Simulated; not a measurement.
# CeTiGe: which magnetic order is lowest, part 2 of 2

Wanted: the moments of CeTiGe and the energy of each order that was tried.

Plane-wave spin-polarised DFT; first run at PBE with U = 7.8 eV on Ce f; each input names its own settings.

So far. Step 2 (Run 1 (ferro ++)): The run ends ferromagnetic, with moments up to 1.12 μB.

In doubt: a part-filled 4f shell, where there is one, can sit in one of many states (step 5), so energies may not be the lowest and differences between runs may mislead.

## 3. Start 2: antiferro +−

Level of this step: PBE with U = 7.8 eV on Ce f; plane-wave spin-polarised DFT, collinear, default PAW files, self-consistent single point.

Now an order with opposed moments, at the same cutoff and smearing.

The input, input.yaml:

```yaml
crystal:
  lattice:
    - [4.062421, 0.0, 0.0]
    - [0.0, 4.062421, 0.0]
    - [0.0, 0.0, 7.845132]
  atoms:
    - { symbol: Ce, position: [0.0, 0.5, 0.354506], spin: 1.0 }
    - { symbol: Ce, position: [0.5, 0.0, 0.645494], spin: -1.0 }
    - { symbol: Ti, position: [0.5, 0.5, 0.0] }
    - { symbol: Ti, position: [0.0, 0.0, 0.0] }
    - { symbol: Ge, position: [0.5, 0.0, 0.230865] }
    - { symbol: Ge, position: [0.0, 0.5, 0.769135] }
magnetization:
  spin_polarized: true
kpoints:
  mp_grid: { grid: [8, 8, 6] }
hamiltonian:
  xc: pbe
  hubbard: { sites: [{ species: Ce, l: f, u_eff: 7.8 }] }
scf:
  occupations: { method: fermi_dirac, width: 0.05 }
  lower_state_search: "off"
checkpoint:
  write: ground.run
  compress: false
  write_wavefunctions: false
  write_every: 100000
```

On the command line:

```
$ dft run input.yaml --threads 4 --pin off --max-ram 8192MiB --backend cpu --events-out ev --progress --plain --runs-dir out
```

Numbers of over 12 decimals in the logs are rounded to 6 here.

Log:

```text
Ce: projections on atomic orbitals take those of the free atom [Kr 4d10] 4f1 5s2 5p6 5d1 6s2, of charge +0.00 (hamiltonian.pseudopotentials.projection_atoms); the dataset's partial waves leave at most 1.4e-5 of an orbital's norm unspanned inside its sphere
Ti: projections on atomic orbitals take those of the free atom [Ne] 3s2 3p6 3d2 4s2, of charge +0.00 (hamiltonian.pseudopotentials.projection_atoms); the dataset's partial waves leave at most 4.1e-7 of an orbital's norm unspanned inside its sphere
Ge: projections on atomic orbitals take those of the free atom [Ar] 3d10 4s2 4p2, of charge +0.00 (hamiltonian.pseudopotentials.projection_atoms); the dataset's partial waves leave at most 1.2e-6 of an orbital's norm unspanned inside its sphere
band count auto-derived: 57, from the close of a first SCF at 47 (N_el = 76.0; filled up to band 38; 47 by the electrons, moments and atoms)
Engine: dft, aarch64-unknown-linux-gnu
Pseudopotentials: kind: paw
Pseudopotential: Ce, paw, valence charge 12, recommended cutoff 420 eV (normal), Ce.paw
Pseudopotential: Ti, paw, valence charge 12, recommended cutoff 420 eV (normal), Ti.paw
Pseudopotential: Ge, paw, valence charge 14, recommended cutoff 420 eV (normal), Ge.paw
Functional definition: PBE
  parameter kappa = 0.804
  parameter beta = 0.066725
  exchange = pbe_x(kappa = kappa, mu = beta*pi^2/3)
  correlation = pbe_c(beta = beta)
Crystal: 6 atoms, lattice volume = 129.470 Å³
Basis set: ecut = 420 eV, 2515 PW (Γ)
Bands: 47, of which v1, the nominal top of the filled ones, is band 38 counted from 1 (37 counted from 0)
Symmetry: 8 space group operations
Space group: P4mm (ITA 99), of the structure as read, at distance tolerance 5.1e-5 Å
Magnetic group: BNS 129.413 (UNI 1073), of the structure as read, at distance tolerance 5.1e-5 Å
k-points: 60 of 384 (time reversal used)
Non-local potential: Ce, projectors of the file, l = 0: 3, l = 1: 2, l = 2: 2, l = 3: 3
Non-local potential: Ti, projectors of the file, l = 0: 3, l = 1: 2, l = 2: 3, l = 3: 1
Non-local potential: Ge, projectors of the file, l = 0: 2, l = 1: 2, l = 2: 3, l = 3: 1
PAW form: soft (Blöchl's): semilocal exchange-correlation on the pseudo side does not see the compensation charge
PAW one-centre angular grid: Ce, 590 points (default); XC on 64 Gauss nodes
PAW one-centre angular grid: Ti, 590 points (default); XC on 64 Gauss nodes
PAW one-centre angular grid: Ge, 590 points (default); XC on 64 Gauss nodes
Initial density: superposition of atomic densities (chi_scale 0.1, normalization cell, long waves kept (reshape's long-wave potential 0.14 eV rms))
Starting moments: Σ|m| = 2 μB on 2 of 6 sites
Starting magnetic order: antiferromagnet; an inversion exchanges its spin sublattices: spin-degenerate at every k-point
Initial wavefunctions: pseudopotential atomic-orbital guess
Functional: x = pbe(κ = 0.804, μ = 0.219515), c = pbe(β = 0.066725)
[...]
SCF iter   8: F=—  HF=-26750.332960 eV  |F-HF|=—  |Δ(HF+E_count)|=    3.87e0  Δρ=3.95e-1 (↑3.95e-1 ↓3.95e-1)  dr2=7.33e2  dr2_m=6.93e1  M=-0.000 μB ∫|m|=14.323 μB  β_m=1.00  ethr=3.10e-3  ⟨swp⟩=4.2  Hψ=12170  notcnv=0  defer=139
SCF iter   9: F=—  HF=-26752.156779 eV  |F-HF|=—  |Δ(HF+E_count)|=    1.82e0  Δρ=3.95e-1 (↑3.95e-1 ↓3.95e-1)  dr2=6.80e2  dr2_m=6.91e1  M=-0.001 μB ∫|m|=14.195 μB  β_m=1.00  ethr=3.10e-3  ⟨swp⟩=9.5  Hψ=19246  notcnv=0  defer=134
SCF iter  10: F=—  HF=-26725.584306 eV  |F-HF|=—  |Δ(HF+E_count)|=    2.66e1  Δρ=3.79e-1 (↑3.79e-1 ↓3.79e-1)  dr2=6.46e2  dr2_m=6.53e1  M=-0.001 μB ∫|m|=14.096 μB  β_m=1.00  ethr=3.10e-3  ⟨swp⟩=6.6  Hψ=14304  notcnv=0  defer=75
[...]
spin-set hold released at iteration 15 (site moments' squared step at or under half its running peak, from the soft ceiling on): the magnetisation degrees of freedom join the quasi-Newton model from the next iteration; the mixer history was flushed
[...]
SCF iter  75: F=—  HF=-26738.755868 eV  |F-HF|=—  |Δ(HF+E_count)|=   6.19e-2  Δρ=2.57e-2 (↑2.89e-3 ↓2.57e-2)  dr2=1.33e0  dr2_m=1.97e-1  M=-0.310 μB ∫|m|=1.629 μB  β_m=0.55  ethr=2.84e-5  ⟨swp⟩=8.2  Hψ=15932  notcnv=0  defer=157  recentre
SCF iter  76: F=—  HF=-26738.734052 eV  |F-HF|=—  |Δ(HF+E_count)|=   2.18e-2  Δρ=2.27e-2 (↑4.11e-3 ↓2.27e-2)  dr2=1.09e0  dr2_m=1.57e-1  M=-0.348 μB ∫|m|=1.532 μB  β_m=0.12  ethr=2.84e-5  ⟨swp⟩=6.7  Hψ=12285  notcnv=0  defer=150
SCF iter  77: F=—  HF=-26738.705016 eV  |F-HF|=—  |Δ(HF+E_count)|=   2.90e-2  Δρ=8.04e-3 (↑3.12e-3 ↓8.04e-3)  dr2=1.57e-1  dr2_m=2.12e-2  M=-0.052 μB ∫|m|=1.402 μB  β_m=0.57  ethr=2.84e-5  ⟨swp⟩=6.6  Hψ=12781  notcnv=0  defer=169
SCF iter  78: F=—  HF=-26738.742726 eV  |F-HF|=—  |Δ(HF+E_count)|=   3.77e-2  Δρ=2.39e-2 (↑3.77e-3 ↓2.39e-2)  dr2=1.18e0  dr2_m=1.73e-1  M=-0.344 μB ∫|m|=1.557 μB  β_m=0.14  ethr=2.84e-5  ⟨swp⟩=7.1  Hψ=12699  notcnv=0  defer=173  recentre
SCF iter  79: F=—  HF=-26738.687281 eV  |F-HF|=—  |Δ(HF+E_count)|=   5.54e-2  Δρ=7.77e-3 (↑1.48e-3 ↓7.77e-3)  dr2=1.29e-1  dr2_m=1.82e-2  M=-0.095 μB ∫|m|=1.374 μB  β_m=0.34  ethr=2.84e-5  ⟨swp⟩=7.8  Hψ=15331  notcnv=0  defer=121
SCF iter  80: F=—  HF=-26738.725313 eV  |F-HF|=—  |Δ(HF+E_count)|=   3.80e-2  Δρ=1.80e-2 (↑1.80e-2 ↓4.38e-3)  dr2=6.89e-1  dr2_m=1.00e-1  M=0.258 μB ∫|m|=1.574 μB  β_m=0.40  ethr=2.84e-5  ⟨swp⟩=8.6  Hψ=15484  notcnv=0  defer=250  recentre
SCF iter  81: F=—  HF=-26738.709677 eV  |F-HF|=—  |Δ(HF+E_count)|=   1.56e-2  Δρ=1.64e-2 (↑1.64e-2 ↓1.38e-2)  dr2=9.17e-1  dr2_m=1.32e-1  M=0.057 μB ∫|m|=1.703 μB  β_m=0.70  ethr=2.84e-5  ⟨swp⟩=7.4  Hψ=14294  notcnv=0  defer=205
SCF iter  82: F=—  HF=-26738.680161 eV  |F-HF|=—  |Δ(HF+E_count)|=   2.95e-2  Δρ=7.81e-3 (↑7.81e-3 ↓2.30e-3)  dr2=1.15e-1  dr2_m=1.97e-2  M=0.066 μB ∫|m|=1.389 μB  β_m=0.48  ethr=2.84e-5  ⟨swp⟩=9.0  Hψ=18077  notcnv=2  defer=266
SCF iter  83: F=—  HF=-26738.694933 eV  |F-HF|=—  |Δ(HF+E_count)|=   1.48e-2  Δρ=6.14e-3 (↑1.76e-3 ↓6.14e-3)  dr2=7.54e-2  dr2_m=1.22e-2  M=-0.061 μB ∫|m|=1.357 μB  ethr=1.32e-6  ⟨swp⟩=19.6  Hψ=69753  notcnv=0
Mixer restart at iter 83: flushing history
iteration 83: the SCF's residuals had fallen too slowly under its mixing. It goes on by minimising its free energy, and can end on another state than longer mixing would; under `scf.algorithm: density_mixing` no SCF does so, but by `scf.convergence.dm_fallback`
```

The job ended after 4.9 min (4 threads of Arm Neoverse V2, shared host; peak memory 1.2 GiB).

Residual by cycle:

cycle, log10 residual and a bar from the least value:
```
        1        1.7 ######################
        8        2.9 ##############################
       16        2.0 ########################
       23        0.4 ############
       31       -0.2 #######
       38       -0.1 #######
       46        0.4 ###########
       53       -0.2 #######
       61        0.4 ###########
       68       -0.6 ####
       76        0.0 #########
       83       -1.1
```

The run was cut off at its time limit.

After 83 cycles the residual stands at 0.075.

## 4. Run 3 (antiferro q=(0,1/2,0) +−+−)

Wavevectors q are in fractions of the reciprocal vectors of the first cell as typed.

This order needs a doubled cell of 12 atoms.

input.yaml, the sections that differ from step 3:

```yaml
crystal:
  lattice:
    - [4.062421, 0.0, 0.0]
    - [0.0, 8.124842, 0.0]
    - [0.0, 0.0, 7.845132]
  atoms:
    - { symbol: Ce, position: [0.0, 0.25, 0.354506], spin: 1.0 }
    - { symbol: Ce, position: [0.0, 0.75, 0.354506], spin: -1.0 }
    - { symbol: Ce, position: [0.5, 0.0, 0.645494], spin: 1.0 }
    - { symbol: Ce, position: [0.5, 0.5, 0.645494], spin: -1.0 }
    - { symbol: Ti, position: [0.5, 0.25, 0.0] }
    - { symbol: Ti, position: [0.5, 0.75, 0.0] }
    - { symbol: Ti, position: [0.0, 0.0, 0.0] }
    - { symbol: Ti, position: [0.0, 0.5, 0.0] }
    - { symbol: Ge, position: [0.5, 0.0, 0.230865] }
    - { symbol: Ge, position: [0.5, 0.5, 0.230865] }
    - { symbol: Ge, position: [0.0, 0.25, 0.769135] }
    - { symbol: Ge, position: [0.0, 0.75, 0.769135] }
kpoints:
  mp_grid: { grid: [8, 4, 6] }
# magnetization, hamiltonian, scf, checkpoint: as in step 3
```

Log:

```text
Ce: projections on atomic orbitals take those of the free atom [Kr 4d10] 4f1 5s2 5p6 5d1 6s2, of charge +0.00 (hamiltonian.pseudopotentials.projection_atoms); the dataset's partial waves leave at most 1.4e-5 of an orbital's norm unspanned inside its sphere
Ti: projections on atomic orbitals take those of the free atom [Ne] 3s2 3p6 3d2 4s2, of charge +0.00 (hamiltonian.pseudopotentials.projection_atoms); the dataset's partial waves leave at most 4.1e-7 of an orbital's norm unspanned inside its sphere
[...]
SCF iter  56: F=—  HF=-53483.844246 eV  |F-HF|=—  |Δ(HF+E_count)|=   1.55e-4  Δρ=8.32e-6 (↑8.32e-6 ↓8.32e-6)  dr2=1.12e-7  dr2_m=1.06e-7  M=0.000 μB ∫|m|=5.312 μB  β_m=0.72  ethr=3.10e-11  ⟨swp⟩=13.9  Hψ=40148  notcnv=0
SCF iter  57: F=—  HF=-53483.844022 eV  |F-HF|=—  |Δ(HF+E_count)|=   2.25e-4  Δρ=2.16e-5 (↑2.16e-5 ↓2.16e-5)  dr2=8.69e-7  dr2_m=5.85e-7  M=0.000 μB ∫|m|=5.308 μB  β_m=0.69  ethr=3.10e-11  ⟨swp⟩=8.1  Hψ=28584  notcnv=0  recentre
Error: SIGTERM received: cancelled by the caller after 57 completed SCF iterations
```

Wall time 4.8 min (4 threads); peak memory 3.1 GiB.

Residual by cycle:

cycle, log10 residual and a bar from the least value:
```
        1        2.0 ###########################
        6        3.2 ##############################
       11        3.1 ##############################
       16        2.3 ###########################
       21       -0.4 ####################
       26       -2.2 ###############
       32       -3.5 ###########
       37       -3.8 ##########
       42       -5.4 #####
       47       -6.5 ##
       52       -7.3 
       57       -6.1 ###
```

The run was cut off at its time limit.

After 57 cycles the residual stands at 8.7e-7.

The program's message: “Error: SIGTERM received: cancelled by the caller after 57 completed SCF iterations”

## 5. Order 4, typed as antiferro q=(1/2,1/2,0) +−+−

A self-consistent run from these starting moments shows which magnetic state they lead to.

The cell is doubled to 12 atoms to hold this order.

input.yaml, the sections that differ from step 4:

```yaml
crystal:
  lattice:
    - [8.124842, 0.0, 0.0]
    - [4.062421, 4.062421, 0.0]
    - [0.0, 0.0, 7.845132]
  atoms:
    - { symbol: Ce, position: [0.75, 0.5, 0.354506], spin: 1.0 }
    - { symbol: Ce, position: [0.25, 0.5, 0.354506], spin: -1.0 }
    - { symbol: Ce, position: [0.25, 0.0, 0.645494], spin: 1.0 }
    - { symbol: Ce, position: [0.75, 0.0, 0.645494], spin: -1.0 }
    - { symbol: Ti, position: [0.0, 0.5, 0.0] }
    - { symbol: Ti, position: [0.5, 0.5, 0.0] }
    - { symbol: Ti, position: [0.0, 0.0, 0.0] }
    - { symbol: Ti, position: [0.5, 0.0, 0.0] }
    - { symbol: Ge, position: [0.25, 0.0, 0.230865] }
    - { symbol: Ge, position: [0.75, 0.0, 0.230865] }
    - { symbol: Ge, position: [0.75, 0.5, 0.769135] }
    - { symbol: Ge, position: [0.25, 0.5, 0.769135] }
kpoints:
  mp_grid: { grid: [4, 8, 6] }
# magnetization, hamiltonian, scf, checkpoint: as in step 4
```

Log:

```text
[...]
Crystal: 12 atoms, lattice volume = 258.941 Å³
Basis set: ecut = 420 eV, 5063 PW (Γ)
Bands: 94, of which v1, the nominal top of the filled ones, is band 76 counted from 1 (75 counted from 0)
Symmetry: 8 space group operations
[...]
k-points: 52 of 192
[...]
Starting moments: Σ|m| = 4 μB on 4 of 12 sites
[...]
k-point 1 ↑: bands = [... 72 lower, 12.9282, 13.0896, 13.1381, 13.1424, 13.1854, 13.4938, 13.6455, 13.7352, ... 32 higher]
  k-point 2 ↑: bands = [... 72 lower, 12.8515, 12.9791, 13.1040, 13.1337, 13.1399, 13.2104, 13.4897, 13.7074, ... 32 higher]
  k-point 51 ↓: bands = [... 72 lower, 13.0112, 13.0378, 13.0645, 13.0881, 13.1393, 13.1846, 13.7282, 13.7762, ... 32 higher]
Occupation matrices written to <dir>
[key lines of the parts left out:]
SCF converged after 46 iterations (43 of them on 94 bands)
Magnetization: 0.0000 μB (76.0000 up, 76.0000 down)
Free energy (F): -53483.894933 eV
Fermi energy:    13.243711 eV
```

The job ended after 3.3 min (4 threads; peak memory 2.8 GiB; 13 min of CPU time).

The run ends antiferromagnetic, with moments up to 0.996 μB, 64.3 meV an atom above the first run in free energy.

## 6. Energies of the orders

Lowest of the starts tried; no proof of the ground state. Ranking, by row:

| typed order | final state | order kept | energy over the lowest (meV an atom) | energy (meV a magnetic atom) | largest moment (μB) | net moment (μB a cell) | atoms |
| --- | --- | --- | --- | --- | --- | --- | --- |
| ferro ++ | ferromagnetic | yes | 0 | 0 | 1.116 | 3.042 | 6 |
| antiferro q=(1/2,1/2,0) +-+- | antiferromagnetic | yes | 64.35 | 193 | 0.996 | 0 | 12 |

## 7. Summary of results

```
lowest state found                : ferromagnetic (typed ferro ++)
largest site moment in that state : 1.12 μB
net moment a cell in that state   : 3.04 μB
next state                        : antiferromagnetic, 193 meV a magnetic atom higher
```

What this shows: Of the runs that finished, the ferromagnetic state from the start «ferro ++» lies lowest, with moments up to 1.12 μB, 193 meV a magnetic atom below the next, an antiferromagnetic state. Not in the ranking, since the run did not finish: «antiferro +−» and «antiferro q=(0,1/2,0) +−+−».

Caveats: Only free energies at a smearing of 0.05 eV are compared; with states at the Fermi level the differences shift at zero width. Only 2 distinct collinear end states were compared; further patterns, canted and longer-period orders are not in the ranking. The cell is a computed entry of a database, at its computed volume; whether it is the phase that this substance takes at low temperature was not checked, so the results belong to this structure alone. The program's own search for lower states was off in the run that this rests on. Compounds of Ce, Sm and Yb can be of mixed valence; a U then imposes a local moment that the real crystal need not have. The orders lie much further apart than the couplings allow: they ended in unlike orbital states under U, so the ranking is not one of magnetic orders alone and the state may not be the lowest. Open f shells have many stationary orbital fillings and no spin–orbit coupling acts here, so the state need not be the lowest and spin-only moments miss the orbital part.

[Logs and program files are shortened in this print: banners, set-up blocks, solver, clock and traceback lines can be left out without a mark of their own.]

[Logs are printed without paths, hosts, clocks, repeated set-up lines and the standing remarks that a program may print on its own settings, such as how far it seeks lower states.]

[Hosts, paths, dates, database ids (printed as entryN), source tags and the programs' standing remarks are cut or masked in the printed files.]

[Where a cell is said to come from a database of computed structures, the database is the Materials Project.]
